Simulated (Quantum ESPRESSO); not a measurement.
## NiS: which magnetic order is lowest

A self-consistent run ends on one state, which hangs on the start. Several orders of NiS are started in Quantum ESPRESSO and their energies compared.

Program: Quantum ESPRESSO 7.5. Level of theory: PBE with U = 6 eV on Ni d (ortho-atomic projectors); plane waves with GBRV 1.5 PBE potentials, no spin-orbit coupling. Results are calculated unless marked as measured.

Most raw output is cut from this account.

The database entry behind the starting cell differs from later determinations by our own check (about 0.4 % short), so it need not match the best structure at ambient conditions.

### 1. Set-up

The structure is hexagonal, space group P6_3/mmc (No. 194). The conventional cell has a = 3.425 Å, b = 3.425 Å, c = 5.340 Å, α = 90.00°, β = 90.00°, γ = 120.00°. Nearest to Ni lie 6 S at 2.39 Å and 2 Ni at 2.67 Å. Nearest to S lie 6 Ni at 2.39 Å. Farther neighbours and most contacts between anions are not listed.

Structure file:

```cif
data_structure
_symmetry_space_group_name_H-M 'P6_3/mmc'
_symmetry_Int_Tables_number 194
_cell_length_a 3.4250
_cell_length_b 3.4250
_cell_length_c 5.3400
_cell_angle_alpha 90.000
_cell_angle_beta 90.000
_cell_angle_gamma 120.000
_cell_volume 54.25
loop_
_atom_site_label
_atom_site_type_symbol
_atom_site_symmetry_multiplicity
_atom_site_Wyckoff_symbol
_atom_site_fract_x
_atom_site_fract_y
_atom_site_fract_z
_atom_site_occupancy
Ni1 Ni 2 a 0.00000 0.00000 0.00000 1
S1 S 2 c 0.33333 0.66667 0.25000 1
```

The cell comes from the Crystallography Open Database.

### 2. Run 1, typed as ferro ++

The signs are those of the starting moments on the seeded atoms, the atoms that are given a moment.

The input, pw.in:

```
&CONTROL
  calculation = 'scf'
  prefix = 'pwscf'
  outdir = './tmp'
  pseudo_dir = './pseudo'
  disk_io = 'nowf'
/
&SYSTEM
  ibrav = 0
  celldm(1) = 8
  nat = 4
  ntyp = 2
  ecutwfc = 40
  ecutrho = 280
  nbnd = 35
  occupations = 'smearing'
  smearing = 'fd'
  degauss = 0.00367493
  nspin = 2
  starting_magnetization(1) = 0.1111
  starting_magnetization(2) = 0
/
&ELECTRONS
  conv_thr = 8d-09
  electron_maxstep = 150
  mixing_beta = 0.3
/
ATOMIC_SPECIES
Ni     58.6934 ni_pbe_v1.4.uspp.F.UPF
S      32.0600 s_pbe_v1.4.uspp.F.UPF
CELL_PARAMETERS alat
   0.8090389971054    0.0000000000000    0.0000000000000
  -0.4045194985527    0.7006483241546    0.0000000000000
   0.0000000000000    0.0000000000000    1.2613921881877
ATOMIC_POSITIONS crystal
Ni      0.0000000000    0.0000000000    0.0000000000
Ni      0.0000000000    0.0000000000    0.5000000000
S       0.3333333333    0.6666666667    0.2500000000
S       0.6666666667    0.3333333333    0.7500000000
K_POINTS automatic
8 8 4 0 0 0
HUBBARD {ortho-atomic}
U Ni-3d 6.0000
```

Command:

```sh
> OMP_NUM_THREADS=1 mpirun -n 4 pw.x -nk 4 -in pw.in > pw.out
```

Elapsed: 39 s, on 4 MPI ranks of Arm Neoverse V2, shared host; peak memory 0.41 GiB.

Spin moment in the atom's sphere by atom:

```
atom  spin moment in the atom's sphere (μB)
 Ni1                                   1.56
 Ni2                                   1.56
  S3                                   0.27
  S4                                   0.27
```

Numbers from this step:

- smearing term TS: 0.007126 eV
- magnetization: 3.891 μB
- absolute magnetization: 3.909 μB
- final state: ferromagnetic

### 3. Run 2 (antiferro q=(0,1/2,0) +−−+)

The cell is doubled to 8 atoms to hold this order. The wavevector q is in fractions of the reciprocal vectors of the crystal's primitive cell, as the cells of these inputs are built from it; moments change sign between cells as cos(2π q·R).

The input, pw.in:

```
&CONTROL
  calculation = 'scf'
  prefix = 'pwscf'
  outdir = './tmp'
  pseudo_dir = './pseudo'
  disk_io = 'nowf'
/
&SYSTEM
  ibrav = 0
  celldm(1) = 8
  nat = 8
  ntyp = 3
  ecutwfc = 40
  ecutrho = 280
  nbnd = 61
  occupations = 'smearing'
  smearing = 'fd'
  degauss = 0.00367493
  nspin = 2
  starting_magnetization(1) = 0.1111
  starting_magnetization(2) = -0.1111
  starting_magnetization(3) = 0
/
&ELECTRONS
  conv_thr = 1.6d-08
  electron_maxstep = 150
  mixing_beta = 0.3
/
ATOMIC_SPECIES
Ni1    58.6934 ni_pbe_v1.4.uspp.F.UPF
Ni2    58.6934 ni_pbe_v1.4.uspp.F.UPF
S      32.0600 s_pbe_v1.4.uspp.F.UPF
CELL_PARAMETERS alat
   0.8090389971054    0.0000000000000    0.0000000000000
  -0.8090389971054    1.4012966483092    0.0000000000000
   0.0000000000000    0.0000000000000    1.2613921881877
ATOMIC_POSITIONS crystal
Ni1     0.0000000000    0.0000000000    0.0000000000
Ni2     0.0000000000    0.5000000000    0.0000000000
Ni2     0.0000000000    0.0000000000    0.5000000000
Ni1     0.0000000000    0.5000000000    0.5000000000
S       0.3333333333    0.3333333334    0.2500000000
S       0.3333333333    0.8333333333    0.2500000000
S       0.6666666667    0.1666666666    0.7500000000
S       0.6666666667    0.6666666666    0.7500000000
K_POINTS automatic
8 4 4 0 0 0
HUBBARD {ortho-atomic}
U Ni1-3d 6.0000
U Ni2-3d 6.0000
```

It took 3.6 min on 4 MPI ranks; peak memory 0.84 GiB; 14 min of CPU time.

Spin moment in the atom's sphere by atom:

```
atom  spin moment in the atom's sphere (μB)
 Ni1                                   1.47
 Ni2                                  -1.47
 Ni3                                  -1.47
 Ni4                                   1.47
  S5                                   0.00
  S6                                   0.00
  S7                                   0.00
  S8                                   0.00
```

This step gave:

```
smearing term TS       : 6.48e-6 eV
magnetization          : 0 μB
absolute magnetization : 6.499 μB
final state            : antiferromagnetic
```

### 4. Run 3 (antiferro q=(0,0,1/2) +−+−)

This order needs a doubled cell of 8 atoms.

The input, pw.in:

```
&CONTROL
  calculation = 'scf'
  prefix = 'pwscf'
  outdir = './tmp'
  pseudo_dir = './pseudo'
  disk_io = 'nowf'
/
&SYSTEM
  ibrav = 0
  celldm(1) = 8
  nat = 8
  ntyp = 3
  ecutwfc = 40
  ecutrho = 280
  nbnd = 61
  occupations = 'smearing'
  smearing = 'fd'
  degauss = 0.00367493
  nspin = 2
  starting_magnetization(1) = 0.1111
  starting_magnetization(2) = -0.1111
  starting_magnetization(3) = 0
/
&ELECTRONS
  conv_thr = 1.6d-08
  electron_maxstep = 150
  mixing_beta = 0.3
/
ATOMIC_SPECIES
Ni1    58.6934 ni_pbe_v1.4.uspp.F.UPF
Ni2    58.6934 ni_pbe_v1.4.uspp.F.UPF
S      32.0600 s_pbe_v1.4.uspp.F.UPF
CELL_PARAMETERS alat
   0.8090389971054    0.0000000000000    0.0000000000000
  -0.4045194985527    0.7006483241546    0.0000000000000
   0.0000000000000    0.0000000000000    2.5227843763754
ATOMIC_POSITIONS crystal
Ni1     0.0000000000    0.0000000000    0.0000000000
Ni2     0.0000000000    0.0000000000    0.5000000000
Ni1     0.0000000000    0.0000000000    0.2500000000
Ni2     0.0000000000    0.0000000000    0.7500000000
S       0.3333333333    0.6666666667    0.1250000000
S       0.3333333333    0.6666666667    0.6250000000
S       0.6666666667    0.3333333333    0.3750000000
S       0.6666666667    0.3333333333    0.8750000000
K_POINTS automatic
8 8 2 0 0 0
HUBBARD {ortho-atomic}
U Ni1-3d 6.0000
U Ni2-3d 6.0000
```

The job ended after 99 s (4 MPI ranks; peak memory 0.61 GiB).

Spin moment in the atom's sphere by atom:

```
atom  spin moment in the atom's sphere (μB)
 Ni1                                   1.45
 Ni2                                  -1.45
 Ni3                                   1.45
 Ni4                                  -1.45
  S5                                   0.22
  S6                                  -0.22
  S7                                   0.00
  S8                                   0.00
```

This step gave:

| Property | Result |
| --- | --- |
| smearing term TS | 4.67e-5 eV |
| magnetization | 0 μB |
| absolute magnetization | 6.795 μB |
| final state | antiferromagnetic |

### 5. Start 4: antiferro q=(0,1/2,0) +−+−

The cell is doubled to 8 atoms to hold this order.

The input, pw.in:

```
&CONTROL
  calculation = 'scf'
  prefix = 'pwscf'
  outdir = './tmp'
  pseudo_dir = './pseudo'
  disk_io = 'nowf'
/
&SYSTEM
  ibrav = 0
  celldm(1) = 8
  nat = 8
  ntyp = 3
  ecutwfc = 40
  ecutrho = 280
  nbnd = 61
  occupations = 'smearing'
  smearing = 'fd'
  degauss = 0.00367493
  nspin = 2
  starting_magnetization(1) = 0.1111
  starting_magnetization(2) = -0.1111
  starting_magnetization(3) = 0
/
&ELECTRONS
  conv_thr = 1.6d-08
  electron_maxstep = 150
  mixing_beta = 0.3
/
ATOMIC_SPECIES
Ni1    58.6934 ni_pbe_v1.4.uspp.F.UPF
Ni2    58.6934 ni_pbe_v1.4.uspp.F.UPF
S      32.0600 s_pbe_v1.4.uspp.F.UPF
CELL_PARAMETERS alat
   0.8090389971054    0.0000000000000    0.0000000000000
  -0.8090389971054    1.4012966483092    0.0000000000000
   0.0000000000000    0.0000000000000    1.2613921881877
ATOMIC_POSITIONS crystal
Ni1     0.0000000000    0.0000000000    0.0000000000
Ni2     0.0000000000    0.5000000000    0.0000000000
Ni1     0.0000000000    0.0000000000    0.5000000000
Ni2     0.0000000000    0.5000000000    0.5000000000
S       0.3333333333    0.3333333334    0.2500000000
S       0.3333333333    0.8333333333    0.2500000000
S       0.6666666667    0.1666666666    0.7500000000
S       0.6666666667    0.6666666666    0.7500000000
K_POINTS automatic
8 4 4 0 0 0
HUBBARD {ortho-atomic}
U Ni1-3d 6.0000
U Ni2-3d 6.0000
```

Elapsed: 3.3 min, on 4 MPI ranks; peak memory 0.85 GiB.

This step gave:

```
smearing term TS       : 0.001138 eV
magnetization          : 0 μB
absolute magnetization : 6.476 μB
final state            : antiferromagnetic
largest moment         : 1.426 μB
```

### 6. Start 5: antiferro +−

The input, pw.in:

```
&CONTROL
  calculation = 'scf'
  prefix = 'pwscf'
  outdir = './tmp'
  pseudo_dir = './pseudo'
  disk_io = 'nowf'
/
&SYSTEM
  ibrav = 0
  celldm(1) = 8
  nat = 4
  ntyp = 3
  ecutwfc = 40
  ecutrho = 280
  nbnd = 33
  occupations = 'smearing'
  smearing = 'fd'
  degauss = 0.00367493
  nspin = 2
  starting_magnetization(1) = 0.1111
  starting_magnetization(2) = -0.1111
  starting_magnetization(3) = 0
/
&ELECTRONS
  conv_thr = 8d-09
  electron_maxstep = 150
  mixing_beta = 0.3
/
ATOMIC_SPECIES
Ni1    58.6934 ni_pbe_v1.4.uspp.F.UPF
Ni2    58.6934 ni_pbe_v1.4.uspp.F.UPF
S      32.0600 s_pbe_v1.4.uspp.F.UPF
CELL_PARAMETERS alat
   0.8090389971054    0.0000000000000    0.0000000000000
  -0.4045194985527    0.7006483241546    0.0000000000000
   0.0000000000000    0.0000000000000    1.2613921881877
ATOMIC_POSITIONS crystal
Ni1     0.0000000000    0.0000000000    0.0000000000
Ni2     0.0000000000    0.0000000000    0.5000000000
S       0.3333333333    0.6666666667    0.2500000000
S       0.6666666667    0.3333333333    0.7500000000
K_POINTS automatic
8 8 4 0 0 0
HUBBARD {ortho-atomic}
U Ni1-3d 6.0000
U Ni2-3d 6.0000
```

It took 36 s on 4 MPI ranks; peak memory 0.43 GiB; 2.4 min of CPU time.

Read from the output:

* smearing term TS: 3.47e-7 eV
* magnetization: 0 μB
* absolute magnetization: 3.14 μB
* final state: antiferromagnetic
* largest moment: 1.383 μB

### 7. Run 6, typed as no spin polarisation

The input, pw.in:

```
&CONTROL
  calculation = 'scf'
  prefix = 'pwscf'
  outdir = './tmp'
  pseudo_dir = './pseudo'
  disk_io = 'nowf'
/
&SYSTEM
  ibrav = 0
  celldm(1) = 8
  nat = 4
  ntyp = 2
  ecutwfc = 40
  ecutrho = 280
  nbnd = 33
  occupations = 'smearing'
  smearing = 'fd'
  degauss = 0.00367493
/
&ELECTRONS
  conv_thr = 8d-09
  electron_maxstep = 150
  mixing_beta = 0.3
/
ATOMIC_SPECIES
Ni     58.6934 ni_pbe_v1.4.uspp.F.UPF
S      32.0600 s_pbe_v1.4.uspp.F.UPF
CELL_PARAMETERS alat
   0.8090389971054    0.0000000000000    0.0000000000000
  -0.4045194985527    0.7006483241546    0.0000000000000
   0.0000000000000    0.0000000000000    1.2613921881877
ATOMIC_POSITIONS crystal
Ni      0.0000000000    0.0000000000    0.0000000000
Ni      0.0000000000    0.0000000000    0.5000000000
S       0.3333333333    0.6666666667    0.2500000000
S       0.6666666667    0.3333333333    0.7500000000
K_POINTS automatic
8 8 4 0 0 0
HUBBARD {ortho-atomic}
U Ni-3d 6.0000
```

Run time: 14 s. Hardware: 4 MPI ranks; peak memory 0.35 GiB.

Numbers from this step:

| Property | Result |
| --- | --- |
| smearing term TS | 0.02046 eV |
| final state | non-magnetic (no spin polarisation) |

### 8. Energies of the orders

An order is kept where moments of 0.15 μB or more survive with the typed signs; meshes match where a doubled cell samples the same k points as the first cell.

Orders:

```
                     start        final state  typed order kept  energy over the lowest (meV a seeded atom)  largest site moment (μB)  net moment (μB a cell of the first run)  mesh matched  CPU time (s)
                  ferro ++      ferromagnetic               yes                                       263.5                     1.555                                    3.891           yes         156.3
antiferro q=(0,1/2,0) +--+  antiferromagnetic               yes                                       110.8                     1.467                                        0           yes         858.4
antiferro q=(0,0,1/2) +-+-  antiferromagnetic               yes                                       95.51                     1.446                                        0           yes         394.2
antiferro q=(0,1/2,0) +-+-  antiferromagnetic               yes                                       121.2                     1.426                                        0           yes         800.8
              antiferro +-  antiferromagnetic               yes                                           0                     1.383                                        0           yes         144.1
      no spin polarisation       non-magnetic                 -                                       760.5                         0                                        0           yes         54.94
```

### 9. Occupations of the corrected shells in the lowest state

Occupations of the Hubbard shells:

```
block  type  shell  spin  electrons             occupation numbers
    1   Ni1     3d    up      4.923  0.982 0.984 0.984 0.987 0.987
    1   Ni1     3d  down      3.536  0.300 0.300 0.972 0.982 0.982
    2   Ni2     3d    up      3.536  0.300 0.300 0.972 0.982 0.982
    2   Ni2     3d  down      4.923  0.982 0.984 0.984 0.987 0.987
```

### 10. What came out

| Quantity | Value |
| --- | --- |
| lowest state found | antiferromagnetic (from antiferro +-) |
| largest site moment | 1.38 μB |
| next state with moments | antiferromagnetic, 95.5 meV a seeded atom higher |
| state without moments (under the same U) | 761 meV a seeded atom higher |

**Reading.** Under a U the spinless run pays the Hubbard penalty of a partly filled shell, so its energy overstates what forming the moments gains. Only these 6 starts were compared; other wavevectors, canted and longer-period orders were not. In another run degenerate orbitals of a corrected shell are partly filled, so under the U its energy may be too high.

[Logs and program files are shortened in this print: banners, set-up blocks, solver, clock and traceback lines can be left out without a mark of their own.]

[Logs are printed without paths, hosts, clocks, repeated set-up lines and the standing remarks that a program may print on its own settings, such as how far it seeks lower states.]

[Hosts, paths, dates, database ids (printed as entryN), source tags and the programs' standing remarks are cut or masked in the printed files.]

[Where a cell is said to come from a database of computed structures, the database is the Materials Project.]
